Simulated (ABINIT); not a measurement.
# A GW chain in ABINIT: LiF (Griceite)

How does a plane-wave GW calculation on LiF (Griceite) run from the first input to the gap?

Calculated with ABINIT 10.8.3; PBE and many-body steps on it, plane waves.

Report form: the programs' logs are mostly left out.

## (1) The starting structure

The structure is cubic, space group Fm-3m (No. 225). The conventional cell has a = 4.028 Å, b = 4.028 Å, c = 4.028 Å, α = 90.00°, β = 90.00°, γ = 90.00°. Nearest to Li lie 6 F at 2.01 Å. Nearest to F lie 6 Li at 2.01 Å. Farther neighbours and most contacts between anions are not listed.

The cell and positions come from the Crystallography Open Database and are kept as given unless a step says otherwise.

## (2) Ground state

This step: ABINIT 10.8.3; DFT, PBE, plane waves, norm-conserving pseudopotentials.

The ground-state density comes first.

Input file run.abi:

```
acell 3*1.0 Angstrom
rprim 
  0.000000000000 2.014000000000 2.014000000000
  2.014000000000 0.000000000000 2.014000000000
  2.014000000000 2.014000000000 -0.000000000000
ntypat 2
znucl 3 9
natom 2
typat 1 2
xred 
  0.000000000000 0.000000000000 0.000000000000
  0.500000000000 0.500000000000 0.500000000000
pp_dirpath "pseudos"
pseudos "Li.upf, F.upf"
ecut 36
ngkpt 8 8 8
nshiftk 1
shiftk 0 0 0
kptopt 1
chksymbreak 0
nband 10
occopt 1
tolvrs 1e-10
nstep 60
prtwf 0
optforces 0
optstress 0
indata_prefix "in"
outdata_prefix "out"
tmpdata_prefix "tmp"
```

Command:

```
$ OMP_NUM_THREADS=1 mpirun -n 4 abinit run.abi > log
```

Elapsed: 3.7 s, on 4 MPI ranks of Arm Neoverse V2, shared host; peak memory 0.25 GiB.

Numbers from this step:

| Item | Value |
| --- | --- |
| total energy | -870.5130 eV |
| gap | 9.114 eV |
| k of the valence top | 0, 0, 0 |
| k of the conduction bottom | 0, 0, 0 |
| least direct gap | 9.114 eV |

The gap is direct, at Γ.

## (3) Bands along the symmetry lines

The cheap functional maps the bands first; the places of the edges decide which points the dearer methods must see.

Input file run.abi:

```
acell 3*1.0 Angstrom
rprim 
  0.000000000000 2.014000000000 2.014000000000
  2.014000000000 0.000000000000 2.014000000000
  2.014000000000 2.014000000000 -0.000000000000
ntypat 2
znucl 3 9
natom 2
typat 1 2
xred 
  0.000000000000 0.000000000000 0.000000000000
  0.500000000000 0.500000000000 0.500000000000
pp_dirpath "pseudos"
pseudos "Li.upf, F.upf"
ecut 36
iscf -2
irdden 1
kptopt 0
nkpt 50
kpt 
  0.00000000 0.00000000 0.00000000
  0.06250000 0.00000000 0.06250000
  0.12500000 0.00000000 0.12500000
  0.18750000 0.00000000 0.18750000
  0.25000000 0.00000000 0.25000000
  0.31250000 0.00000000 0.31250000
  0.37500000 0.00000000 0.37500000
  0.43750000 0.00000000 0.43750000
  0.50000000 0.00000000 0.50000000
  0.51562500 0.03125000 0.51562500
  0.53125000 0.06250000 0.53125000
  0.54687500 0.09375000 0.54687500
  0.56250000 0.12500000 0.56250000
  0.57812500 0.15625000 0.57812500
  0.59375000 0.18750000 0.59375000
  0.60937500 0.21875000 0.60937500
  0.62500000 0.25000000 0.62500000
  0.37500000 0.37500000 0.75000000
  0.32812500 0.32812500 0.65625000
  0.28125000 0.28125000 0.56250000
  0.23437500 0.23437500 0.46875000
  0.18750000 0.18750000 0.37500000
  0.14062500 0.14062500 0.28125000
  0.09375000 0.09375000 0.18750000
  0.04687500 0.04687500 0.09375000
  0.00000000 0.00000000 0.00000000
  0.06250000 0.06250000 0.06250000
  0.12500000 0.12500000 0.12500000
  0.18750000 0.18750000 0.18750000
  0.25000000 0.25000000 0.25000000
  0.31250000 0.31250000 0.31250000
  0.37500000 0.37500000 0.37500000
  0.43750000 0.43750000 0.43750000
  0.50000000 0.50000000 0.50000000
  0.50000000 0.46875000 0.53125000
  0.50000000 0.43750000 0.56250000
  0.50000000 0.40625000 0.59375000
  0.50000000 0.37500000 0.62500000
  0.50000000 0.34375000 0.65625000
  0.50000000 0.31250000 0.68750000
  0.50000000 0.28125000 0.71875000
  0.50000000 0.25000000 0.75000000
  0.50000000 0.21875000 0.71875000
  0.50000000 0.18750000 0.68750000
  0.50000000 0.15625000 0.65625000
  0.50000000 0.12500000 0.62500000
  0.50000000 0.09375000 0.59375000
  0.50000000 0.06250000 0.56250000
  0.50000000 0.03125000 0.53125000
  0.50000000 0.00000000 0.50000000
istwfk *1
nband 12
nbdbuf 2
tolwfr 1e-08
nstep 40
prtwf 0
prtvol 0
indata_prefix "in"
outdata_prefix "out"
tmpdata_prefix "tmp"
```

Wall time 3 s (4 MPI ranks); peak memory 0.07 GiB.

This step gave:

- gap: 9.114 eV
- k of the valence top: 0.0469, 0.0469, 0.0938
- k of the conduction bottom: 0, 0, 0
- least direct gap: 9.114 eV

The gap is 9.114 eV, −0.001 eV from the run before at this level.

Electronic bands along the path, in eV, zero at the top of the highest filled band; v1 is the highest filled band, c1 the lowest empty one:

```tsv
point	v4	v3	v2	v1	c1	c2	c3	c4
Γ	-19.90	0.00	0.00	0.00	9.11	23.99	23.99	23.99
halfway	-19.59	-1.42	-0.51	-0.51	11.43	18.82	19.77	20.65
X	-19.20	-2.98	-0.99	-0.99	14.82	16.54	17.49	20.26
halfway	-19.21	-2.85	-1.17	-0.92	14.84	15.87	17.71	20.08
U	-19.24	-2.48	-1.55	-0.73	14.53	14.92	18.45	19.69
jump to K	-19.24	-2.48	-1.55	-0.73	14.53	14.92	18.45	19.69
halfway	-19.59	-1.49	-0.75	-0.09	11.11	17.01	19.96	20.21
Γ	-19.90	0.00	0.00	0.00	9.11	23.99	23.99	23.99
halfway	-19.69	-1.36	-0.12	-0.12	10.38	17.98	20.59	20.59
L	-19.46	-2.50	-0.23	-0.23	10.83	16.74	18.94	18.94
halfway	-19.35	-2.31	-1.22	-0.48	12.56	15.76	19.00	19.20
W	-19.23	-2.06	-2.06	-0.79	15.08	15.08	17.48	19.28
halfway	-19.21	-2.73	-1.32	-0.89	14.86	15.76	17.49	19.75
X	-19.20	-2.98	-0.99	-0.99	14.82	16.54	17.49	20.26
```

## (4) Empty states on the mesh, 6×6×6 mesh, 50 bands

The sums over transitions need many empty states on a uniform mesh; this step solves for them.

Input file run.abi:

```
acell 3*1.0 Angstrom
rprim 
  0.000000000000 2.014000000000 2.014000000000
  2.014000000000 0.000000000000 2.014000000000
  2.014000000000 2.014000000000 -0.000000000000
ntypat 2
znucl 3 9
natom 2
typat 1 2
xred 
  0.000000000000 0.000000000000 0.000000000000
  0.500000000000 0.500000000000 0.500000000000
pp_dirpath "pseudos"
pseudos "Li.upf, F.upf"
ecut 36
ngkpt 6 6 6
nshiftk 1
shiftk 0 0 0
kptopt 1
chksymbreak 0
irdden 1
istwfk *1
nband 50
prtvol 0
optdriver 6
gwr_task "HDIAGO"
paral_kgb 0
occopt 1
indata_prefix "in"
outdata_prefix "out"
tmpdata_prefix "tmp"
```

Run time: 7.4 s. Hardware: 4 MPI ranks; peak memory 0.35 GiB.

This step gave:

```
gap                                                           : 9.115 eV
k of the valence top                                          : 0, 0, 0
k of the conduction bottom                                    : 0, 0, 0
least direct gap                                              : 9.115 eV
k points computed                                             : 16
lowest point of the top converged band, above the valence top : 91.5519 eV
```

On this mesh the gap is 9.115 eV.

## (5) Screening, 6×6×6 mesh, 42 bands, screening to 163.3 eV

The RPA dielectric matrix is built and inverted for each q.

This step: RPA screening on PBE, plane waves, norm-conserving pseudopotentials.

Changes to run.abi since step 4:

```diff
@@ -20,10 +20,11 @@
 chksymbreak 0
-irdden 1
 istwfk *1
-nband 50
-prtvol 0
-optdriver 6
-gwr_task "HDIAGO"
-paral_kgb 0
 occopt 1
+irdwfk 1
+optdriver 3
+nband 42
+ecuteps 6
+inclvkb 2
+awtr 1
+symchi 1
 indata_prefix "in"
```

Run time: 14 s. Hardware: 4 MPI ranks; peak memory 0.51 GiB; 58 s of CPU time.

This step gave:

```
ε∞ with local fields, on this mesh, along the program's q direction : 1.971
the same without local fields                                       : 2.071
plasma frequency                                                    : 29.05 eV
plane waves in the screening matrix                                 : 65
```

Local fields lower ε∞ by 5 %.

## (6) Self-energy, 6×6×6 mesh, 42 bands, screening to 163.3 eV

The self-energy is evaluated for the states that the input lists, and the levels follow from it, in one-shot runs by the linearised quasiparticle equation.

This step: G0W0 on PBE, plane waves, norm-conserving pseudopotentials.

Changes to run.abi since step 5:

```diff
@@ -23,8 +23,15 @@
 irdwfk 1
-optdriver 3
+optdriver 4
 nband 42
+gwcalctyp 0
+ecutsigx 36
+symsigma 1
+nkptgw 1
+kptgw 
+  0.0000000000 0.0000000000 0.0000000000
+bdgw 
+  3 9
 ecuteps 6
-inclvkb 2
-awtr 1
-symchi 1
+irdscr 1
+ppmodel 1
 indata_prefix "in"
```

The job ended after 2.1 s (4 MPI ranks; peak memory 0.13 GiB; 8.1 s of CPU time).

This step gave:

```yaml
g0w0_gap_on_the_points_computed: 13.20 eV
starting_gap_on_the_mesh: 9.115 eV
k_of_the_valence_top: 0, 0, 0
k_of_the_conduction_bottom: 0, 0, 0
z_at_the_valence_top: 0.832
z_at_the_conduction_bottom: 0.893
least_direct_g0w0_gap_on_the_computed_points: 13.20 eV
```

The gap on the mesh goes from 9.11 eV to 13.20 eV, a correction of +4.08 eV.

Limits: finite bands, cutoff and mesh. v1 is the top filled band, c1 the lowest empty one. The levels before and after the correction (eV, zero at the valence-band top of each column):

```tsv
	conduction bottom	valence top
Kohn-Sham	9.11	0.00
G0W0	13.20	0.00
```

```tsv
	level	energy (eV)
Kohn-Sham	Γ v3-v1	0.000
Kohn-Sham	Γ c1	9.115
Kohn-Sham	Γ c2-c4	23.991
G0W0	Γ v3-v1	0.000
G0W0	Γ c1	13.199
G0W0	Γ c2-c4	29.091
```

## (7) Where the time went

Times are wall times on 4 MPI ranks of Arm Neoverse V2, shared host, good to a factor of about two.

```tsv
step	time	share	memory (GiB)
ground state	3.7 s	12 %	0.25
bands along the symmetry lines	3 s	10 %	0.07
empty states on the mesh	7.4 s	24 %	0.35
screening	14 s	47 %	0.51
self-energy	2.1 s	7 %	0.13
```

## (8) Summary of results

```yaml
pbe_gap: 9.11 eV, indirect (only 1 meV under the direct gap)
g0w0_gap_on_the_mesh: 13.20 eV
gw_settings: 6×6×6 mesh, 42 bands, screening to 163.3 eV, Godby-Needs plasmon pole
known_limits: not at the basis limit
```

What this shows: G0W0 moves the gap on the mesh from 9.11 eV to 13.20 eV (+4.08 eV), with Z of 0.83 and 0.89 at the edges. Local fields lower the RPA ε∞ on this mesh from 2.07 to 1.97. Only 1 of the mesh's irreducible points was corrected, so a valley elsewhere could overtake. The dearest step here is «screening». Bands and cutoff are finite, so the gap is not at the basis limit. The miss can reach some tenths of an eV and take either sign; the mesh is an error of its own. In the G0W0 run levels were corrected at 1 k point alone, so a gap called «on the mesh» is the least over those, and an edge elsewhere would be missed.

[Paths, hosts, dates, memory and timing lines, banners, echoed tables and standing remarks are left out of the program output.]

[Logs are printed without paths, hosts, clocks, repeated set-up lines and the standing remarks that a program may print on its own settings, such as how far it seeks lower states.]

[Runs of the session that timed out or met a known fault of the program may be left out.]

[Hosts, paths, dates, database ids (printed as entryN), source tags and the programs' standing remarks are cut or masked in the printed files.]

[G0W0 gaps are taken among the corrected bands and points alone; a level outside them can change the order at an edge.]

[Where the unnamed code stands beside ABINIT at settings called matched, ABINIT's density can come from a denser mesh and the files from another edition; pairs whose starting gaps differed by over 0.03 eV were left out, so agreement reads better than it is.]
